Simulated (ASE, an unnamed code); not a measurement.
# A ladder of settings on NaH9C4O7 (P-1) (84 atoms), part 2 of 2

One fixed geometry of NaH9C4O7 (P-1) (84 atoms) is solved on a ladder of settings. A setting counts as converged where the r.m.s. difference of forces stays under 1 % of the r.m.s. force.

unnamed code; Kohn-Sham DFT, PBE+D3(BJ), PAW (set soft_2), plane waves.

So far. Step 8 (Cutoff 500 eV): Forces differ from the reference by 5.1 meV/Å r.m.s., 1.1 % of their size, over a tolerance of 1 %; the energy by -3.7 meV/atom and the pressure by -0.022 GPa. This is the tighter run, so the reference isn't converged in this setting (nor is this run shown to be). Step 9 (Other settings): Forces differ from the reference by 0.005 meV/Å r.m.s., 0.001 % of their size, well within a tolerance of 1 %.

### Step 12. Local order

These statistics describe the geometry on which the runs were made.

Density 1.57 g/cm³, 9.687 Å³ an atom.

Pair distribution functions g(r), in bins of 0.2 Å:

```tsv
r (Å)	total	H-H	H-O	H-C	H-Na	O-O	O-C
0.90	2.31	0.00	8.10	0.00	0.00	0.00	0.00
1.10	0.98	0.00	1.23	3.89	0.00	0.00	0.00
1.30	1.13	0.00	0.00	0.00	0.00	0.00	7.29
1.50	0.83	1.67	0.64	0.00	0.00	0.00	0.00
1.70	0.26	0.76	0.41	0.00	0.00	0.00	0.00
1.90	0.61	0.00	1.77	0.60	0.00	0.00	0.00
2.10	0.40	0.00	0.00	1.99	0.00	0.70	0.00
2.30	0.68	1.11	0.00	0.43	0.00	0.67	1.58
2.50	1.05	1.23	0.60	1.06	0.00	0.56	0.49
2.70	0.54	0.81	0.51	0.92	1.17	0.43	0.00
2.90	0.84	0.73	0.62	0.26	5.37	1.99	0.33
3.10	0.97	0.94	1.08	0.24	3.78	1.32	1.21
3.30	1.28	0.80	2.25	0.84	0.81	0.76	1.33
3.50	1.46	1.30	1.16	2.01	1.43	2.33	1.16
3.70	1.32	1.41	1.14	1.82	0.00	1.35	1.71
3.90	0.99	0.93	0.84	1.34	0.58	0.55	1.50
4.10	1.16	0.84	1.62	1.32	0.00	1.08	0.86
4.30	1.23	1.08	1.67	1.08	0.99	0.89	0.94
4.50	0.96	1.54	0.51	0.77	1.33	0.81	0.99
4.70	0.88	1.12	0.81	0.81	0.41	0.74	0.52
4.90	0.82	0.93	0.59	0.66	0.78	1.05	0.95
5.10	0.90	0.58	1.08	0.86	0.35	0.64	1.45
5.30	0.84	0.61	0.82	0.89	3.50	0.53	0.41
5.50	0.93	0.93	1.11	0.59	0.58	0.82	1.04
5.70	0.77	0.68	0.75	0.98	1.11	0.91	0.53
5.90	0.99	1.36	0.70	0.65	0.77	1.46	0.58
6.10	1.19	1.35	1.66	1.02	1.20	0.85	0.93
6.30	1.02	1.17	0.68	1.08	1.12	1.36	0.95
```

Bonds by pair of elements; cutoffs follow the first minimum of g(r), held within bounds set by covalent radii, and pairs that aren't listed don't count as bonded:

```tsv
pair A-B	cutoff (Å)	bonds	mean length (Å)	spread (Å)	shortest (Å)	B about A	A about B
H-O	1.21	28	0.987	0.009	0.983	0.778	1
H-C	1.34	8	1.09	0	1.09	0.222	0.5
O-C	1.73	16	1.26	0.03	1.22	0.571	1
O-Na	2.88	24	2.42	0.031	2.38	0.857	6
C-C	1.85	12	1.44	0.078	1.33	1.5	1.5
```

How many atoms have how many bonded neighbours:

```tsv
element	mean	1	2	3	4	6
C	3	0	0	16	0	0
H	1	36	0	0	0	0
Na	6	0	0	0	0	4
O	2.43	8	8	4	8	0
```

Bond angles, per cent of each kind in bins of 5°:

```tsv
angle (°)	O-Na-O	H-O-Na	C-C-O	C-C-H	H-O-H
80–85	26.7	0.0	0.0	0.0	0.0
85–90	13.3	0.0	0.0	0.0	0.0
90–95	20.0	0.0	0.0	0.0	0.0
95–100	13.3	0.0	0.0	0.0	0.0
100–105	6.7	20.0	0.0	0.0	33.3
105–110	0.0	20.0	0.0	0.0	33.3
110–115	0.0	10.0	0.0	50.0	33.3
115–120	0.0	20.0	75.0	50.0	0.0
120–125	0.0	20.0	25.0	0.0	0.0
125–130	0.0	10.0	0.0	0.0	0.0
130–135	0.0	0.0	0.0	0.0	0.0
135–140	0.0	0.0	0.0	0.0	0.0
140–145	0.0	0.0	0.0	0.0	0.0
145–150	0.0	0.0	0.0	0.0	0.0
150–155	0.0	0.0	0.0	0.0	0.0
155–160	0.0	0.0	0.0	0.0	0.0
160–165	6.7	0.0	0.0	0.0	0.0
165–170	0.0	0.0	0.0	0.0	0.0
170–175	6.7	0.0	0.0	0.0	0.0
175–180	6.7	0.0	0.0	0.0	0.0
```

Bond angles (no mean is given where the spread exceeds 20°):

```tsv
angle	count	mean (°)	spread (°)
O-Na-O	60	-	-
H-O-Na	40	114	8.9
C-C-O	16	119	1.2
C-C-H	16	114	2.2
H-O-H	12	106	3.1
```

Hydrogen bonds between water molecules (O–O under 3.5 Å, H–O···O angle under 30°):

```tsv
hydrogen bonds to other water	molecules
0	4
1	8
```

First shells of the ions:

```tsv
ion	count	shell	mean number
Na	4	water O within 3.1 A	5
```

Bond length by coordination (bonds to H left out):

```tsv
element	coordination	atoms	mean bond length (Å)
O	1	8	1.25
O	2	8	1.63
O	3	4	2.39
O	4	8	2.43
```

By these cutoffs all C atoms have 3, all H atoms have 1 and all Na atoms have 6 bonded neighbours. The 12 water molecules hold 0.67 hydrogen bonds each to other water on average, with a mean O–O distance of 2.85 Å. Ion shells in this frame: Na 5.0 (water O within 3.1 Å).

The surroundings of O33, which bears the longest force, nearest first, numbered as they follow in the input and with coordinates relative to it.

```tsv
atom	x	y	z	distance (Å)	bonds	intrinsic-atomic-orbital charge (e)	Fx	Fy	Fz (eV/Å)
O33	0.00	0.00	0.00	0.00	1	-0.53	-0.65	-0.03	-1.33
C27	0.50	0.01	1.14	1.25	3	0.51	-0.04	0.09	1.02
H56	-1.67	0.25	-0.53	1.77	1	0.37	0.15	-0.06	0.22
H11	-0.06	-1.72	-0.88	1.93	1	0.38	0.11	-0.07	-0.09
H17	0.52	0.98	-1.61	1.96	1	0.38	0.10	-0.36	-0.40
O35	1.74	0.03	1.36	2.21	1	-0.52	0.75	0.07	-0.19
C25	-0.45	-0.02	2.30	2.34	3	-0.20	-0.13	0.04	-0.96
H7	-1.49	-0.02	1.97	2.47	1	0.20	-0.09	-0.03	0.03
```

The column of bonds counts only the pairs H-O within 1.21 Å, H-C within 1.34 Å, O-C within 1.73 Å, O-Na within 2.88 Å, C-C within 1.85 Å; other neighbours, such as metal atoms beside each other in a compound, aren't counted, and periodic images can show an atom twice.

### Step 13. Outcome

| Quantity | Value |
| --- | --- |
| free energy per atom | -314.6895 eV/atom |
| density | 1.568 g/cm³ |
| pressure | 2.221 GPa |
| r.m.s. force component | 0.4718 eV/Å |
| gap (highest filled to lowest empty level) | 3.093 eV |
| wall time of the 8 DFT runs | 4.9 min |

In words: Tightening the reference moves its forces by 1.1 % with a cutoff of 500 eV, so it isn't converged in the basis. No finished run tests a denser k-mesh on its own, so convergence there is open. Of the other numerical variants, scf.occupations.method = "tetrahedron" and scf.occupations.width removed (0.001 %) stays within 1 % of the reference; Γ point alone (4.9 %) and cutoff 300 eV (18 %) lie over 1 %. Among the changes of functional, dispersion, potentials or spin set against this reference, functional HSE06+D3(BJ) moves the forces most, by 395 meV/Å r.m.s. (84 %). The gap changes by +1.66 eV with HSE06 (besides, the parameters of the dispersion term change with the functional).

The highest filled and lowest empty levels differ by 3.09 eV on the run's k-points; the mesh holds the band edges only if they fold onto it, so the gap at this level can be narrower or closed, while semilocal functionals tend to narrow gaps against experiment. By these cutoffs all C atoms have 3, all H atoms have 1 and all Na atoms have 6 bonded neighbours. The 12 water molecules hold 0.67 hydrogen bonds each to other water on average, with a mean O–O distance of 2.85 Å.

**Limits.** The geometry starts from published positions and isn't relaxed at this level: its force components are 0.47 eV/Å r.m.s. The stress is far from hydrostatic: its diagonal is 2.0, -0.2, 4.9 GPa, compression counted positive. The pressure of 2.2 GPa belongs to a cell and atoms that aren't relaxed at this level.

Measured cost of this study's runs, whether or not they are used above (NaH9C4O7, 84 atoms), on shared hosts:

| program | run | level | k-mesh | cutoff | hardware | runs | wall time |
| --- | --- | --- | --- | --- | --- | --- | --- |
| ASE | building the cell | – | – | – | 1 thread of Intel Xeon at 2.80GHz (Skylake/Cascade Lake) | 1 | 1.8 s |
| unnamed code | SCF and DOS | PBE+D3(BJ) | 1×2×1 | 420 eV | 4 threads of Intel Xeon Platinum 8488C (Sapphire Rapids) | 2 | 6.7 to 9.1 s each |
| unnamed code | SCF and DOS (altered settings) | PBE+D3(BJ) | 1×1×1 | 420 eV | 4 threads of Intel Xeon Platinum 8488C (Sapphire Rapids) | 1 | 4.6 s |
| unnamed code | SCF and DOS | PBE+D3(BJ) | 1×2×1 | 930 eV | 4 threads of Intel Xeon Platinum 8488C (Sapphire Rapids) | 1 | 32 s |
| unnamed code | SCF and DOS (altered settings) | PBE+D3(BJ) | 1×2×1 | 300 eV | 4 threads of Intel Xeon Platinum 8488C (Sapphire Rapids) | 1 | 5.8 s |
| unnamed code | SCF and DOS | HSE06+D3(BJ) | 1×2×1 | 420 eV | 4 threads of Intel Xeon Platinum 8488C (Sapphire Rapids) | 1 | 3.7 min |
| unnamed code | SCF and DOS | RPBE+D3(BJ) | 1×2×1 | 420 eV | 4 threads of Intel Xeon Platinum 8488C (Sapphire Rapids) | 1 | 8.3 s |
| unnamed code | SCF and DOS | PBE+D3(BJ) | 1×2×1 | 500 eV | 4 threads of Intel Xeon Platinum 8488C (Sapphire Rapids) | 1 | 11 s |

[Logs are printed without paths, hosts, clocks, repeated set-up lines and the standing remarks that a program may print on its own settings, such as how far it seeks lower states.]

[Hosts, paths, dates, database ids (printed as entryN), source tags and the programs' standing remarks are cut or masked in the printed files.]
